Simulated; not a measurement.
# O_i (6-fold void) in Ga2O3 (R-3c), charge 0, part 2 of 2

Aim: the structure, spin and electronic states of O_i (6-fold void) in Ga2O3 (R-3c) with charge 0. The model is a cell of 80 host atoms with 1 O put in.

Plane-wave PAW DFT, PBEsol; relaxation and single points of a defect supercell.

So far: Set-up; Relaxing the atoms, PBEsol.

### 3. Single point

Level of this step: plane-wave PAW DFT, PBEsol; single point of a neutral defect supercell on the structure relaxed with PBEsol; PAW set soft_1.

Defect states can disperse in a cell of this size, so the energy is taken again at a 2×2×2 shifted mesh, on the relaxed structure. This run also reports how far each state near the gap is spread, and the spin density at the nuclei.

The sampling is now a 2×2×2 shifted mesh.

q0_M2.point/input.yaml reads:

```yaml
crystal:
  checkpoint: "../q0_M2.relax.run"
  host: checkpoint
basis:
  ecutwfc: 420
  xc_grid: 2
hamiltonian:
  xc: pbesol
  pseudopotentials: { kind: paw, paw: { folder: soft_1 }, xc_functional: pbe }
kpoints:
  mp_grid: { grid: [2, 2, 2], shift: [0.5, 0.5, 0.5] }
magnetization:
  spin_polarized: true
  initial_magnetization: 2
  spin_locking: { lock_magnetization: hard }
scf:
  occupations: { method: fermi_dirac, width: 0.01 }
  max_iter: 60
output:
  forces: true
  eigenvalues: true
  charged_corrections:
    epsilon: [4.48, 4.48, 4.34]
    static_epsilon: [13.08, 13.08, 18.82]
    defect_position: [0.011448, 0.008816, 0.479736]
  eigenstates: { localisation: true }
  populations: true
  efg: {}
  band_densities: [{ bands: [v1, v1] }, { bands: [c1, c1] }]
  write_density: true
  write_potential: true
  volumetric_format: npy
  elf: true
checkpoint:
  read: "../q0_M2.relax.run"
  write: "../q0_M2.point.run"
  compress: false
  write_wavefunctions: false
  write_every: 100000
```

Started as:

```console
dft run input.yaml --threads 4 --pin off --max-ram 15073MiB --backend cpu --events-out ev --progress --plain --runs-dir out
```

Numbers of over 12 decimals in the logs are rounded to 6 here.

The log of the run:

```text
[...]
crystal.checkpoint: the structure is that of <dir>, a `relax` run, at its step 6: its result, under pbesol at a charge of 0 e; 81 atoms read, 0 with a starting moment; crystal.structure_sha256 for this input is
[...]
Crystal: 81 atoms, lattice volume = 776.784 Å³
Basis set: ecut = 420 eV, 15215 PW (Γ), exchange–correlation on 144×144×144 points (8 copies of the dense FFT grid, shifted against one another)
Bands: 437, of which v1, the nominal top of the filled ones, is band 355 counted from 1 (354 counted from 0)
Symmetry: 1 space group operations
[...]
k-points: 4 of 8 (time reversal used)
[...]
Stability of the state it starts from, as read at its close in the collinear treatment: not read negative (Ritz values of 1 − χ₀K, real part plus size of imaginary part, from 0.92 to 1.0, by its mixing steps under no symmetry); [...]
Starting moments: Σ|m| = 2 μB on 81 of 81 sites; this step starts from the density that it was given
[...]
iter 1 solved again at ethr=7.39e-7 eV; its pass at ethr=3.10e-3 eV (dr2=5.25e-3 eV) is discarded
[...]
SCF iter   7: F=-147288.049884 eV  HF=-147288.049884 eV  |F-HF|=2.92e-8  |Δ(HF+E_count)|=   9.02e-8  Δρ=2.16e-6 (↑1.49e-6 ↓2.16e-6)  dr2=9.09e-8  dr2_m=4.63e-9  M=2.000 μB ∫|m|=2.160 μB  ethr=1.41e-11  ⟨swp⟩=8.0  Hψ=22219  notcnv=0
SCF 1 converged in 7 iterations: F = -147288.049884 eV  dr2 = 9.09e-8
[...]
SCF converged after 7 iterations
[...]
Magnetization: 2.0000 μB (356.0000 up, 354.0000 down)
Absolute magnetization: 2.1597 μB (∫|ρ↑−ρ↓|, with the PAW one-centre terms)
[...]
Per-site moments (μB) at R_I (Å): [(-4.151751520199522e-5, 0.794818), (0.000181945, 0.793942), (0.00120194, 0.790262), [... 78 left out ...]
Free energy (F): -147288.049884 eV
[...]
Internal energy: -147288.049884 eV  (E = F + TS)
E sigma→0 (E₀):  -147288.049884 eV
Fermi energy:    10.360019 (↑ 10.866414, ↓ 10.360019) eV
[...]
--- Forces (eV/Å), atoms counted from 1 ---
  atom   1  Ga     0.00037637    -0.00348013     0.00421878
  atom   2  Ga     0.00040451    -0.00395374     0.00225838
  [... 1 atom left out ...]
  atom   4  Ga    -0.00099108    -0.00061065    -0.00277145
  [... 1 atom left out ...]
  atom   6  O      0.01004534    -0.02613391     0.01654295
  [... 6 atoms left out ...]
  atom  13  Ga     0.00017160     0.00008658     0.00829551
  [... 14 atoms left out ...]
  atom  28  O     -0.01502297    -0.02198473    -0.01540946
  [... 8 atoms left out ...]
  atom  37  O     -0.02775754     0.00483663     0.01673786
  [... 11 atoms left out ...]
  atom  49  O      0.02685257    -0.00215321    -0.01565444
  [... 5 atoms left out ...]
  atom  55  O      0.01782150     0.02062134     0.01643967
  [... 5 atoms left out ...]
  atom  61  Ga    -0.00019844    -0.00014440    -0.00839197
  [... 18 atoms left out ...]
  atom  80  O     -0.01204085     0.02429557    -0.01564526
  atom  81  O      0.00018067     0.00063347    -0.00484611
  max |Σ_I F_I| component: 4.27e-6 eV/Å
--- PAW observables at the nuclei: V_zz in 10²¹ V/m², potentials from the cell's mean, atoms counted from 1 ---
  [... 6 lines on atoms farther from the defect left out ...]
  atom   4  Ga V_zz =    -1.941939   η = 0.9894   by run symmetry: allowed
            electrostatic potential = -4134.751718 V   contact ρ = 191120.798024 e/Å³   contact ρ_s (e/Å³): all electrons -0.070316, valence -0.069103
  [... 2 lines on atoms farther from the defect left out ...]
  atom   6  O  V_zz =    +3.578078   η = 0.6889   by run symmetry: allowed
[...]
atom  13  Ga V_zz =    -3.744288   η = 0.0002   by run symmetry: allowed
[...]
atom  28  O  V_zz =    +3.629792   η = 0.8093   by run symmetry: allowed
[...]
atom  37  O  V_zz =    +3.583581   η = 0.6885   by run symmetry: allowed
[...]
atom  49  O  V_zz =    +3.631618   η = 0.8101   by run symmetry: allowed
[...]
atom  55  O  V_zz =    +3.581546   η = 0.6884   by run symmetry: allowed
[...]
atom  61  Ga V_zz =    -2.782228   η = 0.0013   by run symmetry: allowed
[...]
atom  80  O  V_zz =    +3.627171   η = 0.8084   by run symmetry: allowed
[...]
atom  81  O  V_zz =   -11.493213   η = 0.0002   by run symmetry: allowed
[...]
--- Band table (eV; the first three rows and the last of 8) ---
[...]
[... further k-points left out ...]
--- Löwdin populations: 81 sites ---
  site symbol       q [e]    m [muB]
     0     Ga     11.9763    -0.0003
     1     Ga     11.9770     0.0001
  [... 1 atom left out ...]
     3     Ga     11.9811    -0.0046
  [... 1 atom left out ...]
     5      O      6.6073     0.1345
  [... 6 atoms left out ...]
    12     Ga     11.9798    -0.0237
  [... 14 atoms left out ...]
    27      O      6.6105     0.1200
  [... 8 atoms left out ...]
    36      O      6.6074     0.1342
  [... 11 atoms left out ...]
    48      O      6.6106     0.1199
  [... 5 atoms left out ...]
    54      O      6.6074     0.1343
  [... 5 atoms left out ...]
    60     Ga     11.9811    -0.0222
  [... 18 atoms left out ...]
    79      O      6.6105     0.1203
    80      O      6.2215     1.2210
  spilling = 0.002475 (of n_electrons = 710.000000)
--- Band densities, each state counted as filled ---
  window                                       electrons  max residual (eV)  cut levels
  bands: [v1, v1]                    1.000000 + 1.000000             8.9e-5           2
  bands: [c1, c1]                    1.000000 + 1.000000             8.9e-5           2
```

Wall time 5.7 min (4 threads of Arm Neoverse V2, shared host); peak memory 6.4 GiB; 21 min of CPU time.

In the SCF lines HF is the Harris–Foulkes energy and dr2 the Hartree energy of the density residual, in eV; the loop may stop once dr2 is under the threshold and the program's other checks hold. Hψ counts applications of the Hamiltonian.

Under PBEsol at a 2×2×2 shifted mesh the largest force component on this structure is 0.04 eV/Å.

From eigenstates.tsv, first k-point; energies on the run's zero. The participation number counts the atoms that a state is spread over, of 81; bands count from 0.

| spin | band | energy (eV) | occupation | participation | largest share on | share |
| --- | --- | --- | --- | --- | --- | --- |
| down | 348 | 8.877 | 1.00 | 35.8 | O28 | 0.05 |
| down | 349 | 8.878 | 1.00 | 35.3 | O5 | 0.05 |
| down | 350 | 8.882 | 1.00 | 44.3 | O69 | 0.04 |
| down | 351 | 8.899 | 1.00 | 40.2 | O40 | 0.04 |
| down | 352 | 8.902 | 1.00 | 39.3 | O27 | 0.05 |
| down | 353 | 9.866 | 1.00 | 7.9 | O81 | 0.29 |
| down | 354 | 10.818 | 0.00 | 3.1 | O81 | 0.54 |
| down | 355 | 10.819 | 0.00 | 3.1 | O81 | 0.54 |
| down | 356 | 12.282 | 0.00 | 79.8 | Ga14 | 0.01 |
| down | 357 | 14.126 | 0.00 | 80.2 | O8 | 0.01 |
| down | 358 | 15.181 | 0.00 | 68.2 | Ga34 | 0.03 |
| up | 350 | 8.848 | 1.00 | 43.7 | O69 | 0.04 |
| up | 351 | 8.879 | 1.00 | 37.7 | O50 | 0.06 |
| up | 352 | 8.881 | 1.00 | 37.9 | O5 | 0.06 |
| up | 353 | 9.366 | 1.00 | 10.6 | O81 | 0.23 |
| up | 354 | 9.453 | 1.00 | 7.8 | O81 | 0.28 |
| up | 355 | 9.453 | 1.00 | 7.8 | O81 | 0.28 |
| up | 356 | 12.265 | 0.00 | 79.8 | Ga14 | 0.01 |
| up | 357 | 14.106 | 0.00 | 80.2 | O8 | 0.01 |
| up | 358 | 15.161 | 0.00 | 67.7 | Ga34 | 0.03 |
| up | 359 | 15.162 | 0.00 | 67.7 | Ga22 | 0.03 |
| up | 360 | 15.171 | 0.00 | 45.4 | Ga61 | 0.07 |

Under PBEsol at the first k-point of a 2×2×2 shifted mesh, the highest filled state is spin down, spread over 8 of 81 atoms, and the lowest empty one, 0.95 eV above it, is spin down, spread over 3 of 81 atoms.

Löwdin populations of the atoms near the centre, and their excess over far atoms of the same element, which can also hold differences between inequivalent host sites (the log counts sites from 0):

| atom | distance from the centre (Å) | electrons | excess |
| --- | --- | --- | --- |
| O81 | 0.18 | 6.222 | -0.423 |
| Ga61 | 1.96 | 11.981 | 0.004 |
| Ga13 | 1.97 | 11.980 | 0.003 |
| O49 | 2.11 | 6.611 | -0.034 |
| O6 | 2.11 | 6.607 | -0.037 |
| O28 | 2.23 | 6.611 | -0.034 |
| O55 | 2.25 | 6.607 | -0.037 |
| O80 | 2.36 | 6.610 | -0.034 |

The largest moments in the atoms' spheres: O81 1.07, O6 0.12, O55 0.12, O37 0.12, O80 0.11, O28 0.11 μB.

Isotropic hyperfine couplings from the contact spin densities (Fermi contact term with core polarisation, no dipolar part), the largest:

| atom | isotope | distance from the centre (Å) | contact spin density (e/Å³) | A (MHz) |
| --- | --- | --- | --- | --- |
| Ga13 | 69Ga | 1.97 | -0.731 | -58.3 |
| Ga61 | 69Ga | 1.96 | -0.650 | -51.8 |
| O81 | 17O | 0.18 | 0.330 | -14.8 |
| O6 | 17O | 2.11 | 0.188 | -8.5 |
| O55 | 17O | 2.25 | 0.188 | -8.4 |
| O37 | 17O | 2.36 | 0.188 | -8.4 |
| O80 | 17O | 2.36 | 0.164 | -7.4 |
| O28 | 17O | 2.23 | 0.164 | -7.4 |
| O49 | 17O | 2.11 | 0.164 | -7.3 |
| Ga4 | 69Ga | 2.76 | -0.0703 | -5.6 |

Spin density in the ab plane at fractional z = 0.480, through the centre, with atoms of Ga and O within 0.45 Å of it.

Ten even steps from '0' (0.0 e/Å³) to '9' (1.7 e/Å³), each cell a mean:
```
262000000000000000000000000000
011000000000000000000000000000
000000000000000000000000000000
000000000000000000000000000000
000100000000000000000000000000
000010000000000000000000000000
000000000000000000000000000000
000000000000000000000000000000
000000000000000000000000000000
000000000000000000000000000000
000000000000000000000000000000
000000000000000000000000000000
000000000000000000000000000000
000000000000000000000000000000
000000000000000000000000000000
000000000000000000000000000000
000000000000000000000000000000
000000000000000000000000000000
000000000000000000000000000000
000000000000000000000000000000
000000000000000000000000000000
000000000000000000000000000011
300000000000000000000000000026
950000000000000000000000000003
```
Columns run along a (10.7 Å), rows up along b (10.7 Å). Atoms in or near the plane, at fractional coordinates: Ga at (0.43, 0.43), O at (0.12, 0.28), O at (0.37, 0.22), Ga at (0.43, 0.93), O at (0.14, 0.76), O at (0.37, 0.72), Ga at (0.93, 0.43), O at (0.62, 0.28), O at (0.86, 0.24), Ga at (0.93, 0.93), O at (0.63, 0.78), O at (0.88, 0.72), O at (0.00, 0.00).

ELF in the ab plane at fractional z = 0.480, through the centre, with atoms of Ga and O within 0.45 Å of it. It is the smooth field of the valence electrons, not physical close to the nuclei.

Ten even steps from '_' (0.02) to '@' (0.81), each cell a mean:
```
@@@@@@++..--++--..............______..++####==..........--%%
**####==....::::......____..........__..--==--......____..::
..::::..__________......____..::****==..__....__......____..
::++##**==..____..--++--::....--%%@@@@##--____..--==--::....
::%%@@@@@@##--..--##@@@@##--..--%%@@##%%%%--..::##@@@@##--..
..++@@##++@@##::::**@@@@@@%%--..++@@##**@@##::::**@@@@@@%%--
::::**@@%%@@@@==..--%%@@@@@@##::..++@@@@@@%%--..--%%@@@@@@##
--..::==%%@@%%++..__--%%@@@@%%--....--**%%**--____--%%@@@@%%
::......::----..______..==**++::........::..________..==****
......::::..______________..........::::..______________....
__....::--::..____....____________..::----::__........______
____..--++**==::....::....________..--++**++::....::....____
______::++####==..............______..==##**==..............
....____..--==--......____........____..--==::......____....
--****--..__....__......____..::++**==..________......____..
--%%@@@@##::____..--==--......--%%@@@@##::____::++**==::....
--%%@@##%%%%--..::##@@@@**--..--%%@@##%%%%--..--%%@@@@##--..
..++@@****@@##::::**@@@@@@%%--..++@@****@@##::::##@@@@@@%%--
..::**@@@@@@%%--..--%%@@@@@@##::::++@@@@@@%%==..--%%@@@@@@**
::....--**%%**--____==%%@@@@%%--....--**%%**--____::++####++
..........::..________..==****::........::..__________......
++::........______________..........::::..__________..==****
@@%%--..::::..__........________....::----::____..__..++@@@@
**@@##::::====::....::....________..--++**++::........--%%@@
```
Columns run along a (10.7 Å), rows up along b (10.7 Å). Atoms in or near the plane, at fractional coordinates: Ga at (0.43, 0.43), O at (0.12, 0.28), O at (0.37, 0.22), Ga at (0.43, 0.93), O at (0.14, 0.76), O at (0.37, 0.72), Ga at (0.93, 0.43), O at (0.62, 0.28), O at (0.86, 0.24), Ga at (0.93, 0.93), O at (0.63, 0.78), O at (0.88, 0.72), O at (0.00, 0.00).

Electrostatic potential energy in the ab plane at fractional z = 0.480, through the centre, with atoms of Ga and O within 0.45 Å of it. With pseudopotentials it is smooth inside the atoms' cores, unlike the true potential.

Ten even steps from '_' (-26 eV) to '@' (15 eV), each cell a mean:
```
..__--%%@@@@@@@@%%##**######%%@@@@@@@@@@@@%%@@%%****######++
##**##@@@@@@@@@@@@##**@@@@%%**%%@@@@@@@@@@@@@@@@####@@@@%%**
##@@@@@@@@@@@@@@@@@@####@@@@####@@@@@@@@@@@@@@@@%%##%%@@@@##
**%%%%%%@@@@@@@@@@@@%%##**##****##==++%%@@@@@@@@@@%%######**
####::__::##@@@@@@%%**++########**____..**%%%%@@%%**++######
%%%%==____..##%%%%%%--__::**%%%%%%==____..##%%%%%%--__::**%%
%%%%%%--____++%%@@@@##::__--%%%%%%%%++::::##@@@@@@##::__--%%
%%########**%%@@@@@@@@%%****%%%%######%%%%@@@@@@@@@@%%****%%
%%******##%%@@@@@@@@@@@@@@@@@@%%******##%%@@@@@@@@@@@@@@@@@@
@@##******##%%@@@@@@@@@@@@@@@@@@##******##%%@@@@@@@@@@@@@@@@
@@%%##******%%@@@@@@@@@@@@@@@@@@@@##******%%@@@@@@@@@@@@@@@@
@@@@@@%%####%%%%%%%%####%%@@@@@@@@@@%%%%##%%%%%%##**##%%@@@@
@@@@@@@@@@%%%%@@%%##**######%%@@@@@@@@@@@@@@@@%%****%%####%%
%%@@@@@@@@@@@@@@@@##**@@@@%%**%%@@@@@@@@@@@@@@@@####@@@@%%**
##@@@@@@@@@@@@@@@@%%##%%@@@@####@@@@@@@@@@@@@@@@@@####@@@@##
**##==++%%@@@@@@@@@@%%######****##==++%%@@@@@@@@@@%%##**##**
%%**____..##@@@@@@%%****########**____..##@@@@%%##----**####
%%%%--____..##%%%%%%--__::##%%%%%%--____..##%%%%%%--__::##%%
%%%%%%++::::##@@@@@@##::__--%%%%%%%%++::::##@@@@@@##==::**@@
%%######%%%%@@@@@@@@@@%%****%%%%######%%%%@@@@@@@@@@@@%%%%@@
%%********%%@@@@@@@@@@@@@@@@@@%%******##%%@@@@@@@@@@@@@@@@@@
%%##******##%%@@@@@@@@@@@@@@@@@@##******##%%@@@@@@@@@@@@%%##
::**##******%%@@@@@@@@@@@@@@@@@@%%##****##%%@@@@@@@@@@%%==__
____**%%%%%%%%@@%%%%####%%@@@@@@@@@@%%%%##%%%%%%######%%++__
```
Columns run along a (10.7 Å; values clipped at the 3rd and 97th percentile), rows up along b (10.7 Å). Atoms in or near the plane, at fractional coordinates: Ga at (0.43, 0.43), O at (0.12, 0.28), O at (0.37, 0.22), Ga at (0.43, 0.93), O at (0.14, 0.76), O at (0.37, 0.72), Ga at (0.93, 0.43), O at (0.62, 0.28), O at (0.86, 0.24), Ga at (0.93, 0.93), O at (0.63, 0.78), O at (0.88, 0.72), O at (0.00, 0.00).

From the caveats of place-levels on the PBEsol run of this state at a 2×2×2 shifted mesh, each cut to its opening words:

- charge 0 (2 μB): its displacements don't fall off away from the defect: farther atoms stand 0.01 Å off the host's places

### 4. Summary of results

```
charge                                                                 : 0
total moment                                                           : 2.00 μB, locked in the input
energy over the lowest state of this charge, uncorrected               : 1.76 eV
energy gained in the first finished relaxation of this state as set up : 2.67 eV, from the start as set up
largest displacement from the places given at the start                : 0.18 Å
neighbours of O81                                                      : Ga 1.95, Ga 1.97, O 2.23, O 2.23, O 2.23, O 2.24, O 2.24, O 2.24 Å
highest filled state at the first k-point                              : spin down, spread over 8 of 81 atoms
lowest empty state at the first k-point                                : 0.95 eV above it, spin down, spread over 3 of 81 atoms
largest moment in an atom's sphere                                     : 1.07 μB on O81
largest contact hyperfine coupling                                     : -58 MHz (69Ga, Ga13)
```

What this shows: At charge 0 the cell relaxes by 2.67 eV from its start (a figure that depends in part on that start) in its first finished relaxation; after the last one (PBEsol) atoms stand up to 0.18 Å from the places given at the start; at the first k-point the highest filled state is spread over 8 of 81 atoms and the lowest empty one lies 0.95 eV above it. place-levels (PBEsol) holds charge 0 at 0 μB (lowest) and 2 μB (1.76 eV over the lowest), and puts (+1/0) at 0.53 eV and (0/−1) at 2.89 eV (no change of the lowest state) above the valence top, with a gap of 2.70 eV. Another run of this charge, with another spin or start, lies 1.76 eV lower under PBEsol at a 2×2×2 shifted mesh, so this is not the ground state. The energy fell by 2.673 eV from the randomly displaced start; against the sites as typed, O81 ends farthest off, by 0.18 Å. Limits: PBEsol makes the gap too small and tends to spread out bound carriers.

[Logs are printed without paths, hosts, clocks, repeated set-up lines and the standing remarks that a program may print on its own settings, such as how far it seeks lower states.]

[Hosts, paths, dates, database ids (printed as entryN), source tags and the programs' standing remarks are cut or masked in the printed files.]

[A defect's name tells the site on which it was built; relaxed atoms can leave that site.]

[For some hosts the program warned that the k-mesh of the response run may be too coarse for force constants and the static dielectric constant; such warnings are not shown here.]
